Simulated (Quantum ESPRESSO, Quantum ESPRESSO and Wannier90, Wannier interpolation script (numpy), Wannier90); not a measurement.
**TiAg: anisotropy of the anomalous Hall effect**

Aim: see how the Hall vector of TiAg follows the direction of the moments.

Main program and level: Quantum ESPRESSO and Wannier90; PBE, plane waves, spinors with spin–orbit coupling; Wannier interpolation.

**1. Starting point**

Symmetry: P4/mmm, No. 123, tetragonal system. Conventional cell: a = 2.902 Å, b = 2.902 Å, c = 4.077 Å, α = 90.00°, β = 90.00°, γ = 90.00°. Ti has 8 Ag at 2.89 Å and 4 Ti at 2.90 Å nearest. Ag has 8 Ti at 2.89 Å and 4 Ag at 2.90 Å nearest. Farther neighbours are not listed.

The cell is taken from the Crystallography Open Database. 

**2. The state with spin–orbit coupling, Quantum ESPRESSO**

Without spin–orbit coupling the anomalous Hall conductivity of a collinear magnet vanishes, so the run uses two-component states. It also sets the energy scale for the windows of the Wannier step. With the coupling on, the direction of the moments lowers the symmetry and decides which components may be finite.

Starting order: parallel moments, majority spin along (0.00, 0.00, 1.00).

The input, scf.in:

```
&control
  calculation = 'scf', prefix = 'w', outdir = './tmp', pseudo_dir = './pseudo'
/
&system
  ibrav = 0, nat = 2, ntyp = 2
  ecutwfc = 71
  occupations = 'smearing', smearing = 'fd', degauss = 0.003675
  nbnd = 55
  noncolin = .true., lspinorb = .true.
  starting_magnetization(1) = 0.125, angle1(1) = 0.0000, angle2(1) = 0.0000
/
&electrons
  conv_thr = 1e-09, mixing_beta = 0.4, mixing_mode = 'plain', electron_maxstep = 100
/
CELL_PARAMETERS angstrom
 2.90200000 0.00000000 0.00000000
 0.00000000 2.90200000 0.00000000
 0.00000000 0.00000000 4.07700000
ATOMIC_SPECIES
 Ti 1.0 Ti.upf
 Ag 1.0 Ag.upf
ATOMIC_POSITIONS crystal
 Ti 0.50000000 0.50000000 0.50000000
 Ag 0.00000000 0.00000000 0.00000000
K_POINTS automatic
 7 7 5 0 0 0
```

Command:

```console
$ OMP_NUM_THREADS=1 mpirun -n 4 pw.x -nk 4 -in scf.in > scf.out
```

The log of the run:

```text
[excerpt: banner, timings and solver notes left out]
Program PWSCF v.7.5 starts
     bravais-lattice index     =            0
     lattice parameter (alat)  =       5.4840  a.u.
     unit-cell volume          =     231.7033 (a.u.)^3
     number of atoms/cell      =            2
     number of atomic types    =            2
     number of electrons       =        31.00
     number of Kohn-Sham states=           55
[...]
Called by *egterg:
     Called by h_psi:
                                        0.00s GPU  (     408 calls)
     General routines
     Parallel routines
=------------------------------------------------------------------------------=
   JOB DONE.
=------------------------------------------------------------------------------=
=------------------------------------------------------------------------------=
   JOB DONE.
=------------------------------------------------------------------------------=
[key lines of the parts left out:]
total magnetization       =     0.00     0.00     1.05 Bohr mag/cell
!    total energy              =    -428.69240051 Ry
the Fermi energy is    15.6369 ev
convergence has been achieved in  13 iterations
```

Wall time 43 s (4 MPI ranks of Arm Neoverse V1, shared host).

This step gave:

```
Fermi energy           : 15.64 eV
magnetization          : 0, 0, 1.05 μB
absolute magnetization : 1.05 μB
```

The run ends ferromagnetic, in the typed pattern.

**3. Non-self-consistent run**

This interface needs every point of a uniform mesh, without symmetry, and many empty states for the outer window.

The input, nscf.in:

```
&control
  calculation = 'nscf', prefix = 'w', outdir = './tmp', pseudo_dir = './pseudo', verbosity = 'low'
/
&system
  ibrav = 0, nat = 2, ntyp = 2
  ecutwfc = 71
  occupations = 'smearing', smearing = 'fd', degauss = 0.003675
  nbnd = 90
  noncolin = .true., lspinorb = .true.
  starting_magnetization(1) = 0.125, angle1(1) = 0.0000, angle2(1) = 0.0000
  nosym = .true., noinv = .true.
/
&electrons
  conv_thr = 1e-09, mixing_beta = 0.4, mixing_mode = 'plain', electron_maxstep = 100, diago_full_acc = .true.
/
CELL_PARAMETERS angstrom
 2.90200000 0.00000000 0.00000000
 0.00000000 2.90200000 0.00000000
 0.00000000 0.00000000 4.07700000
ATOMIC_SPECIES
 Ti 1.0 Ti.upf
 Ag 1.0 Ag.upf
ATOMIC_POSITIONS crystal
 Ti 0.50000000 0.50000000 0.50000000
 Ag 0.00000000 0.00000000 0.00000000
K_POINTS crystal
100
 0.0000000000 0.0000000000 0.0000000000 0.01000000
 0.0000000000 0.0000000000 0.2500000000 0.01000000
 0.0000000000 0.0000000000 0.5000000000 0.01000000
 ... (the rest of the uniform mesh)
```

Command:

```console
$ OMP_NUM_THREADS=1 mpirun -n 4 pw.x -nk 4 -in nscf.in > nscf.out
```

The log of the run:

```text
[excerpt: banner, timings and solver notes left out]
[banner, memory and clock lines left out]
     bravais-lattice index     =            0
     lattice parameter (alat)  =       5.4840  a.u.
     unit-cell volume          =     231.7033 (a.u.)^3
     number of atoms/cell      =            2
     number of atomic types    =            2
     number of electrons       =        31.00
     number of Kohn-Sham states=           90
     kinetic-energy cutoff     =      71.0000  Ry
     charge density cutoff     =     284.0000  Ry
[...]
new r_m :   0.4111 (alat units)  2.2547 (a.u.) for type    2
     The potential is recalculated from file :
     ./tmp/w.save/charge-density
     Starting wfcs are   40 randomized atomic wfcs +   50 random wfcs
     Band Structure Calculation
     End of band structure calculation
     Number of k-points >= 100: set verbosity='high' to print the bands.
     the Fermi energy is    15.7581 ev
     (compare with:    15.6369 eV, computed in scf)
     XML data file, pseudopotentials, collected wavefunctions
                                        0.00s GPU  (     968 calls)
                                        0.00s GPU  (     968 calls)
```

The job ended after 2.4 min (4 MPI ranks).

**4. Overlaps, projections and spin matrices**

Overlaps between neighbouring points give spreads and the position operator; the spin matrices serve the spin current.

The input, pw2wan.in:

```
&inputpp
  outdir = './tmp', prefix = 'w', seedname = 'w'
  write_mmn = .true., write_amn = .true., write_spn = .true., spn_formatted = .true.
/
```

Command:

```console
$ OMP_NUM_THREADS=1 mpirun -n 4 pw2wannier90.x -in pw2wan.in > pw2wannier90.out
```

The log of the run:

```text
[excerpt: banner, timings and solver notes left out]
[banner, memory and clock lines left out]
     Reading nscf_save data
     ./tmp/w.save/
     IMPORTANT: XC functional enforced from input :
     Exchange-correlation= PBE
                           (   1   4   3   4   0   0   0)
     Any further DFT definition will be discarded
     Please, verify this is what you really want
     Reading collected, re-writing distributed wavefunctions
      Spin CASE ( non-collinear )
  Wannier mode is: standalone
  -----------------
  *** Reading nnkp
  -----------------
[...]
0.500000    0.500000    0.702447  1  1  1    1.000000
[... cut ...]
  *** Compute  A projections
  Number of local k points =      100
  AMN calculated
  ---------------
  *** Compute  M
  ---------------
  Number of local k points =      100
  MMN calculated
  ------------------
  *** Compute  Spin
  ------------------
  Number of local k points =      100
  SPIN calculated
  *** Orbital terms are not computed
  *** SHC terms are not computed
  ----------------
  *** Write bands
  ----------------
  *** Plot info is not printed
  *** Parity info is not printed
  ------------
  *** Stop pp
  ------------
     Internal routines:
     Internal routines:
```

Run time: 36 s. Hardware: 4 MPI ranks.

**5. Wannier90**

The subspace is chosen for smoothness across the zone with the frozen states kept; with no localisation steps the functions are the projections of the trial orbitals on that subspace.

The input, w.win:

```
num_wann = 36
num_bands = 74
exclude_bands = 1-16
dis_win_max = 55.26
dis_froz_max = 18.64
dis_num_iter = 40
dis_conv_tol = 1e-7
dis_mix_ratio = 0.8
num_iter = 0
conv_tol = 1e-6
conv_window = 4
num_print_cycles = 50
guiding_centres = true
spinors = true
spn_formatted = true
write_u_matrices = true
begin projections
f=0.500000,0.500000,0.500000:s;p;d
f=0.000000,0.000000,0.000000:s;p;d
end projections
begin unit_cell_cart
ang
 2.90200000 0.00000000 0.00000000
 0.00000000 2.90200000 0.00000000
 0.00000000 0.00000000 4.07700000
end unit_cell_cart
begin atoms_frac
Ti 0.50000000 0.50000000 0.50000000
Ag 0.00000000 0.00000000 0.00000000
end atoms_frac
mp_grid = 5 5 4
begin kpoints
 0.0000000000 0.0000000000 0.0000000000
 0.0000000000 0.0000000000 0.2500000000
 0.0000000000 0.0000000000 0.5000000000
 ... (the rest of the uniform mesh)
end kpoints
```

Command:

```console
$ OMP_NUM_THREADS=1 mpirun -n 4 wannier90.x w > wannier90.out
```

The log of the run:

```text
[excerpt: banners, tables of k-points and intermediate centres left out]
                                    SYSTEM
                                    ------
                              Lattice Vectors (Ang)
                    a_1     2.902000   0.000000   0.000000
                    a_2     0.000000   2.902000   0.000000
                    a_3     0.000000   0.000000   4.077000
                   Unit Cell Volume:      34.33488  (Ang^3)
                        Reciprocal-Space Vectors (Ang^-1)
                    b_1     2.165122   0.000000   0.000000
[...]
 All done: wannier90 exiting
```

Hardware: 4 MPI ranks.

Wannier90's subspace iteration was stopped at its cap, which is common practice; the check of the interpolation is the first test of the model.

Numbers from this step:

```yaml
gauge_invariant_spread: 27.06 Å²
diagonal_spread: 5.18e-5 Å²
off_diagonal_spread: 19.86 Å²
total_spread: 46.92 Å²
```

Interpolated by postw90 (geninterp) along a path through the zone, the model misses the run's bands near the Fermi energy by 15 meV r.m.s. (72 meV at most).

[end of part 1 of 3]

[Logs and program files are shortened in this print: banners, set-up blocks, solver, clock and traceback lines can be left out without a mark of their own.]

[Logs are printed without paths, hosts, clocks, repeated set-up lines and the standing remarks that a program may print on its own settings, such as how far it seeks lower states.]

[Hosts, paths, dates, database ids (printed as entryN), source tags and the programs' standing remarks are cut or masked in the printed files.]

[Where a cell is said to come from a database of computed structures, the database is the Materials Project.]

[Lattice constants of own cells that a recipe calls measured were typed without a cited source.]
